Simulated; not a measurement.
## Mg2C3: what the settings do to the optical spectrum

Aim: to see which settings the spectrum of Mg2C3 depends on, and what each costs.

Method: DFT, PBE, plane-wave PAW, default files, scalar-relativistic, independent-particle optical response without local fields.

## 1. Set-up

It takes space group C2/m (No. 12, monoclinic). The conventional cell has a = 4.831 Å, b = 4.700 Å, c = 4.987 Å, α = 90.00°, β = 104.25°, γ = 90.00°. Nearest to Mg lie 6 C at 2.24 to 2.55 Å. Nearest to C lie 2 C at 1.34 Å and 2 Mg at 2.35 Å. C has 1 C at 1.34 Å and 5 Mg at 2.24 to 2.55 Å nearest. Farther neighbours are not listed.

## 2. Spectrum

The spectrum is a sum over vertical transitions between filled and empty bands at the fixed density, so many empty bands are needed.

Input file input.yaml:

```yaml
crystal:
  lattice:
    - [2.4155, -2.35, 0.0]
    - [2.4155, 2.35, 0.0]
    - [-1.22707, 0.0, 4.83328]
  atoms:
    - { symbol: Mg, position: [0.1913, 0.1913, 0.7989] }
    - { symbol: Mg, position: [0.8087, 0.8087, 0.2011] }
    - { symbol: C, position: [0.5, 0.5, 0.5] }
    - { symbol: C, position: [0.7011, 0.7011, 0.7385] }
    - { symbol: C, position: [0.2989, 0.2989, 0.2615] }
kpoints:
  mp_grid: { grid: [7, 7, 5] }
scf:
  occupations: { method: fixed }
hamiltonian:
  xc: pbe
  pseudopotentials: { kind: paw }
output:
  optics:
    e_range: [0, 30]
    de: 0.05
    sigma: 0.1
    nscf_kmesh: { grid: [8, 8, 5] }
    bands: auto
```

The run is started by

```console
dft run input.yaml --threads 2 --pin off --max-ram 5120MiB --backend cpu --events-out ev --progress --plain --runs-dir out
```

Numbers of over 12 decimals in the logs are rounded to 6 here.

The program printed:

```text
[...]
Crystal: 5 atoms, lattice volume = 54.872 Å³
Basis set: ecut = 420 eV, 1081 PW (Γ)
Bands: 21, of which v1, the nominal top of the filled ones, is band 16 counted from 1 (15 counted from 0)
[...]
Space group: C2/m (ITA 12), of the structure as read, at distance tolerance 3.8e-5 Å
k-points: 72 of 245
[...]
preconditioner: auto → none  [insulator: Δε(μ)=1.892 eV  Ē_g=11.460 eV  n_scr=14 (ndim 8)  ℏωp=20.1 eV  f_vac=0.000  ε∞_Penn≈4.1]
[...]
SCF 1 converged in 9 iterations: F = -4599.336501 eV  dr2 = 1.46e-12
[...]
SCF converged after 9 iterations
Free energy (F): -4599.336501 eV
[...]
Fermi energy:    8.159422 eV
[...]
(head of the table of spectra)
# eps_inf(xx yy zz) = 7.963985 5.701893 12.133798
# eps_inf_bands = all
# eps_inf_summed_bands(xx yy zz) = 7.945335 5.682264 12.116257
# eps_inf_completed(xx yy zz) = 7.963985 5.701893 12.133798
# k_sum = mesh_cells
# eps2_relative_error = 0.0006
# eps_inf_relative_error = 0.0038
# f_sum_n_eff(xx yy zz) = 19.827942 19.618923 20.071010 of n_electrons = 32.000000
# f_sum_n_eff_momentum_only(xx yy zz) = 16.931000 16.883913 16.889580
# n_bands = 71
# n_bands_set_by = photon_energy
# valid_up_to_ev = 46.889698
# evaluated_top_ev = 126.850000
# all_electron_strengths = true
# band_completion = completed
# lanczos_steps = 4
# wanted_up_to_ev = 36.863979
# change_inside_cells = 0.0003 (estimated)
```

Run time: 59 s. Hardware: 2 threads of AMD EPYC 9R45, shared host; peak memory 1.2 GiB; 1.9 min of CPU time.

Numbers from this step:

| Item | Value |
| --- | --- |
| electronic dielectric constant ε∞, mean over x, y and z (by symmetry where fewer were run) | 8.600 |
| absorption onset, first axis (α over 10⁴ cm⁻¹, or the direct gap if that lies higher) | 2.646 eV |
| main peak of Im epsilon, first axis | 3.413 eV |
| centre of weight of the strongest loss peak in the window | 19.26 eV |
| photocurrent from vertical transitions in a film 500 nm thick on a perfect mirror (two passes), AM1.5G, no front reflection, all carriers collected | 4.537 mA/cm² |
| least direct gap on the mesh | 2.646 eV |
| bands summed | 71 |
| spectra valid up to | 46.89 eV |
| program's estimate of the k-sum error in Im epsilon | 0.06 % |
| electrons in the f-sum | 19.83 |

The Im ε has structure finer than the step of the table below, so its rows give means over 1 eV, whole bins alone (the curve runs from 0 to 30 eV). Peaks (eV: height): E ∥ x 3.4: 14.7, 8.6: 6.63; E ∥ y 3.5: 7.62, 7.3: 7.53; E ∥ z 3.4: 44.2.

The Im ε by photon energy; means over each step:

| photon energy (eV) | E ∥ x | E ∥ y | E ∥ z |
| --- | --- | --- | --- |
| 1 | 0 | 0 | 0 |
| 2 | 0.0101 | 5.3e-4 | 0.189 |
| 3 | 8.52 | 2.75 | 24.6 |
| 4 | 12.0 | 5.82 | 19.7 |
| 5 | 6.13 | 3.67 | 6.56 |
| 6 | 3.31 | 2.13 | 4.57 |
| 7 | 4.44 | 5.24 | 3.15 |
| 8 | 5.73 | 6.95 | 2.67 |
| 9 | 5.32 | 5.93 | 1.99 |
| 10 | 4.12 | 4.54 | 3.19 |
| 11 | 2.48 | 3.83 | 2.72 |
| 12 | 1.83 | 2.90 | 2.11 |
| 13 | 1.48 | 1.97 | 1.64 |
| 14 | 1.31 | 1.17 | 1.25 |
| 15 | 0.948 | 0.995 | 0.983 |
| 16 | 0.685 | 0.691 | 0.687 |
| 17 | 0.701 | 0.439 | 0.616 |
| 18 | 0.601 | 0.393 | 0.542 |
| 19 | 0.462 | 0.342 | 0.461 |
| 20 | 0.322 | 0.286 | 0.351 |
| 21 | 0.281 | 0.239 | 0.328 |
| 22 | 0.338 | 0.221 | 0.390 |
| 23 | 0.290 | 0.226 | 0.365 |
| 24 | 0.224 | 0.192 | 0.228 |
| 25 | 0.238 | 0.232 | 0.270 |
| 26 | 0.219 | 0.256 | 0.243 |
| 27 | 0.199 | 0.232 | 0.218 |
| 28 | 0.199 | 0.212 | 0.202 |
| 29 | 0.174 | 0.193 | 0.146 |

## 3. Volume, -10 %

Deforming the cell changes overlaps and with them gaps and oscillator strengths.

input.yaml: that of step 2 with these lines changed.

```diff
@@ -2,5 +2,5 @@
   lattice:
-    - [2.4155, -2.35, 0.0]
-    - [2.4155, 2.35, 0.0]
-    - [-1.22707, 0.0, 4.83328]
+    - [2.3321396085, -2.2689000538, 0.0]
+    - [2.3321396085, 2.2689000538, 0.0]
+    - [-1.1847230592, 0.0, 4.6664805328]
   atoms:
```

The program printed:

```text
[...]
Crystal: 5 atoms, lattice volume = 49.384 Å³
Basis set: ecut = 420 eV, 971 PW (Γ)
Bands: 21, of which v1, the nominal top of the filled ones, is band 16 counted from 1 (15 counted from 0)
[...]
k-points: 72 of 245
[...]
SCF 1 converged in 9 iterations: F = -4599.048749 eV  dr2 = 2.25e-12
[...]
SCF converged after 9 iterations
Free energy (F): -4599.048749 eV
[...]
Fermi energy:    9.336488 eV
[...]
(head of the table of spectra)
# eps_inf(xx yy zz) = 7.616956 5.490581 11.537254
# eps_inf_bands = all
# eps_inf_summed_bands(xx yy zz) = 7.598611 5.471333 11.519985
# eps_inf_completed(xx yy zz) = 7.616956 5.490581 11.537254
# k_sum = mesh_cells
# eps2_relative_error = 0.0007
# eps_inf_relative_error = 0.0037
# f_sum_n_eff(xx yy zz) = 20.334294 20.133595 20.584229 of n_electrons = 32.000000
# f_sum_n_eff_momentum_only(xx yy zz) = 16.920510 16.889186 16.857551
# n_bands = 71
# n_bands_set_by = photon_energy
# valid_up_to_ev = 50.306272
# evaluated_top_ev = 130.000000
# all_electron_strengths = true
# band_completion = completed
# lanczos_steps = 4
# wanted_up_to_ev = 38.858046
# change_inside_cells = 0.0003 (estimated)
```

It took 56 s on 2 threads; peak memory 1.2 GiB; 1.8 min of CPU time.

Numbers from this step:

```
electronic dielectric constant ε∞, mean over x, y and z (by symmetry where fewer were run)                                                          : 8.215
absorption onset, first axis (α over 10⁴ cm⁻¹, or the direct gap if that lies higher)                                                               : 2.929 eV
main peak of Im epsilon, first axis                                                                                                                 : 4.386 eV
centre of weight of the strongest loss peak in the window                                                                                           : 20.53 eV
photocurrent from vertical transitions in a film 500 nm thick on a perfect mirror (two passes), AM1.5G, no front reflection, all carriers collected : 2.258 mA/cm²
least direct gap on the mesh                                                                                                                        : 2.929 eV
spectra valid up to                                                                                                                                 : 50.3063 eV
program's estimate of the k-sum error in Im epsilon                                                                                                 : 0.07 %
electrons in the f-sum                                                                                                                              : 20.33
```

The atoms keep their fractional positions in the strained cell; they aren't relaxed.

The runs together, line E ∥ x. Im ε, E ∥ x against photon energy; read off at these points:

| photon energy (eV) | base run | volume, -10 % |
| --- | --- | --- |
| 2.0 | 0 | 0 |
| 3.0 | 9.06 | 3.17 |
| 3.4 | 14.7 | 11.0 |
| 4.0 | 14.4 | 12.6 |
| 4.4 | 8.31 | 14.1 |
| 5.0 | 6.04 | 7.33 |
| 6.0 | 3.17 | 3.96 |
| 7.0 | 4.10 | 3.75 |
| 8.0 | 6.40 | 3.97 |
| 8.6 | 6.63 | 5.73 |
| 9.0 | 5.45 | 6.17 |
| 10.0 | 4.43 | 4.65 |
| 11.0 | 2.31 | 3.74 |
| 12.0 | 1.80 | 2.16 |
| 13.0 | 1.43 | 1.82 |
| 14.0 | 1.29 | 1.37 |
| 15.0 | 0.950 | 1.34 |
| 16.0 | 0.657 | 0.990 |
| 17.0 | 0.707 | 0.681 |
| 18.0 | 0.597 | 0.724 |
| 19.0 | 0.459 | 0.634 |
| 20.0 | 0.315 | 0.496 |
| 21.0 | 0.275 | 0.355 |
| 22.0 | 0.352 | 0.290 |
| 23.0 | 0.283 | 0.287 |
| 24.0 | 0.216 | 0.343 |
| 25.0 | 0.232 | 0.264 |
| 26.0 | 0.231 | 0.234 |
| 27.0 | 0.194 | 0.221 |
| 28.0 | 0.207 | 0.208 |
| 29.0 | 0.170 | 0.188 |
| 30.0 | 0.183 | 0.205 |

ε∞ goes from 8.60 to 8.21, the least direct gap goes from 2.65 to 2.93 eV, the onset goes from 2.65 to 2.93 eV and the main peak, at 3.41 eV before, now lies at 4.39 eV, at about the same cost.

## 4. Settings drawn wide

The geometry of step 2 again, with the dispersion term changed.

A run with unusual but legal settings.

input.yaml, the sections that differ from step 3:

```yaml
crystal:
  lattice:
    - [2.4155, -2.35, 0.0]
    - [2.4155, 2.35, 0.0]
    - [-1.22707, 0.0, 4.83328]
  atoms:
    - { symbol: Mg, position: [0.1913, 0.1913, 0.7989] }
    - { symbol: Mg, position: [0.8087, 0.8087, 0.2011] }
    - { symbol: C, position: [0.5, 0.5, 0.5] }
    - { symbol: C, position: [0.7011, 0.7011, 0.7385] }
    - { symbol: C, position: [0.2989, 0.2989, 0.2615] }
hamiltonian:
  xc: pbe
  pseudopotentials: { kind: paw }
  dispersion: d3bjatm
# kpoints, scf, output: as in step 3
```

At fixed geometry an added dispersion term changes energy, forces and stress only.

The program printed:

```text
[...]
Crystal: 5 atoms, lattice volume = 54.872 Å³
Basis set: ecut = 420 eV, 1081 PW (Γ)
Bands: 21, of which v1, the nominal top of the filled ones, is band 16 counted from 1 (15 counted from 0)
[...]
k-points: 72 of 245
[...]
SCF 1 converged in 9 iterations: F = -4600.449940 eV  dr2 = 1.46e-12
[...]
SCF converged after 9 iterations
Free energy (F): -4600.449940 eV
[...]
Fermi energy:    8.159422 eV
[...]
(head of the table of spectra)
# eps_inf(xx yy zz) = 7.963985 5.701893 12.133798
# eps_inf_bands = all
# eps_inf_summed_bands(xx yy zz) = 7.945335 5.682264 12.116257
# eps_inf_completed(xx yy zz) = 7.963985 5.701893 12.133798
# k_sum = mesh_cells
# eps2_relative_error = 0.0006
# eps_inf_relative_error = 0.0038
# f_sum_n_eff(xx yy zz) = 19.827942 19.618923 20.071010 of n_electrons = 32.000000
# f_sum_n_eff_momentum_only(xx yy zz) = 16.931000 16.883913 16.889580
# n_bands = 71
# n_bands_set_by = photon_energy
# valid_up_to_ev = 46.889698
# evaluated_top_ev = 126.850000
# all_electron_strengths = true
# band_completion = completed
# lanczos_steps = 4
# wanted_up_to_ev = 36.863979
# change_inside_cells = 0.0003 (estimated)
```

Elapsed: 59 s, on 2 threads; peak memory 1.2 GiB.

Numbers from this step:

```
electronic dielectric constant ε∞, mean over x, y and z (by symmetry where fewer were run)                                                          : 8.600
absorption onset, first axis (α over 10⁴ cm⁻¹, or the direct gap if that lies higher)                                                               : 2.646 eV
main peak of Im epsilon, first axis                                                                                                                 : 3.413 eV
centre of weight of the strongest loss peak in the window                                                                                           : 19.26 eV
photocurrent from vertical transitions in a film 500 nm thick on a perfect mirror (two passes), AM1.5G, no front reflection, all carriers collected : 4.537 mA/cm²
least direct gap on the mesh                                                                                                                        : 2.646 eV
spectra valid up to                                                                                                                                 : 46.89 eV
program's estimate of the k-sum error in Im epsilon                                                                                                 : 0.06 %
electrons in the f-sum                                                                                                                              : 19.83
```

The runs together, line E ∥ x. Im ε, E ∥ x against photon energy; read off at these points:

| photon energy (eV) | base run | settings drawn wide |
| --- | --- | --- |
| 2.0 | 0 | 0 |
| 3.0 | 9.06 | 9.06 |
| 3.4 | 14.7 | 14.7 |
| 4.0 | 14.4 | 14.4 |
| 5.0 | 6.04 | 6.04 |
| 6.0 | 3.17 | 3.17 |
| 7.0 | 4.10 | 4.10 |
| 8.0 | 6.40 | 6.40 |
| 8.6 | 6.63 | 6.63 |
| 9.0 | 5.45 | 5.45 |
| 10.0 | 4.43 | 4.43 |
| 11.0 | 2.31 | 2.31 |
| 12.0 | 1.80 | 1.80 |
| 13.0 | 1.43 | 1.43 |
| 14.0 | 1.29 | 1.29 |
| 15.0 | 0.950 | 0.950 |
| 16.0 | 0.657 | 0.657 |
| 17.0 | 0.707 | 0.707 |
| 18.0 | 0.597 | 0.597 |
| 19.0 | 0.459 | 0.459 |
| 20.0 | 0.315 | 0.315 |
| 21.0 | 0.275 | 0.275 |
| 22.0 | 0.352 | 0.352 |
| 23.0 | 0.283 | 0.283 |
| 24.0 | 0.216 | 0.216 |
| 25.0 | 0.232 | 0.232 |
| 26.0 | 0.231 | 0.231 |
| 27.0 | 0.194 | 0.194 |
| 28.0 | 0.207 | 0.207 |
| 29.0 | 0.170 | 0.170 |
| 30.0 | 0.183 | 0.183 |

ε∞ stays at 8.60, the least direct gap stays at 2.65 eV, the onset stays at 2.65 eV and the main peak stays at 3.41 eV, at about the same cost.

## 5. Settings drawn wide

A setting or two is moved away from the usual value to see whether the spectrum cares.

input.yaml, the sections that differ from step 4:

```yaml
crystal:
  lattice:
    - [2.4155, -2.35, 0.0]
    - [2.4155, 2.35, 0.0]
    - [-1.22707, 0.0, 4.83328]
  atoms:
    - { symbol: Mg, position: [0.1913, 0.1913, 0.7989], spin: 0.2 }
    - { symbol: Mg, position: [0.8087, 0.8087, 0.2011], spin: 0.2 }
    - { symbol: C, position: [0.5, 0.5, 0.5], spin: 0.2 }
    - { symbol: C, position: [0.7011, 0.7011, 0.7385], spin: 0.2 }
    - { symbol: C, position: [0.2989, 0.2989, 0.2615], spin: 0.2 }
hamiltonian:
  xc: pbe
  pseudopotentials: { kind: paw }
magnetization:
  spin_polarized: true
# kpoints, scf, output: as in step 4
```

The program printed:

```text
Error: inconsistent input (scf.occupations.method, magnetization): a σ = 0 step fill (method: fixed, or a smearing width below the step floor) with no hard lock on the total moment puts the same N_el/2 bands in each spin channel, which gives a total moment of zero, but the starting moments sum to +1.0000 μB; make the starting moments (crystal.atoms[].spin / magnetization.per_species / magnetization.initial_magnetization) sum to zero, or set magnetization.spin_locking.lock_magnetization: hard with an even integer magnetization.initial_magnetization, or use a smearing method with a finite width, such as fermi_dirac
```

Wall time 0.03 s (2 threads); peak memory 0.1 GiB.

The run ended with an error.

The program's message: “Error: inconsistent input (scf.occupations.method, magnetization): a σ = 0 step fill (method: fixed, or a smearing width below the step floor) with no hard lock on the total moment puts the same N_el/ …”

## 6. Cost and result

Missteps, static runs and runs along another axis are left out of this table.

Times are for 2 threads of AMD EPYC 9R45, shared host. The series side by side:

| no. | run | main peak of Im epsilon, first axis (eV) | electronic dielectric constant ε∞, mean over x, y and z (by symmetry where fewer were run) | absorption onset, first axis (α over 10⁴ cm⁻¹, or the direct gap if that lies higher) (eV) | time | memory (GiB) |
| --- | --- | --- | --- | --- | --- | --- |
| 1 | spectrum | 3.413 | 8.600 | 2.646 | 59 s | 1.2 |
| 2 | volume, -10 % | 4.386 | 8.215 | 2.929 | 56 s | 1.2 |
| 3 | settings drawn wide | 3.413 | 8.600 | 2.646 | 59 s | 1.2 |

## 7. Results

```
electronic dielectric constant ε∞, mean over x, y and z (by symmetry where fewer were run) (independent particles)                                  : 8.60
absorption onset, first axis (α over 10⁴ cm⁻¹, or the direct gap if that lies higher)                                                               : 2.65 eV
main peak of Im epsilon, first axis                                                                                                                 : 3.41 eV
centre of weight of the strongest loss peak in the window, first axis                                                                               : 19.3 eV
photocurrent from vertical transitions in a film 500 nm thick on a perfect mirror (two passes), AM1.5G, no front reflection, all carriers collected : 4.54 mA/cm²
```

**Reading.** ε∞ moves most in “volume, -10 %” (-4 %). It changes by under 1 % in “settings drawn wide”. Lines 0.1 eV wide carry a tail of absorption under the direct gap, past the threshold already at 2.53 eV. Excitons and phonon-assisted transitions are missing, and so are local fields; PBE gaps are as a rule too small, which pulls the onset down and ε∞ up. In the base run ε includes the program's bounded estimate of what the bands above those summed add. Besides steps told in other documents, this task had 1 step that the program refused or didn't finish; those not told in a step above aren't shown.

[Logs are printed without paths, hosts, clocks, repeated set-up lines and the standing remarks that a program may print on its own settings, such as how far it seeks lower states.]

[Hosts, paths, dates, database ids (printed as entryN), source tags and the programs' standing remarks are cut or masked in the printed files.]
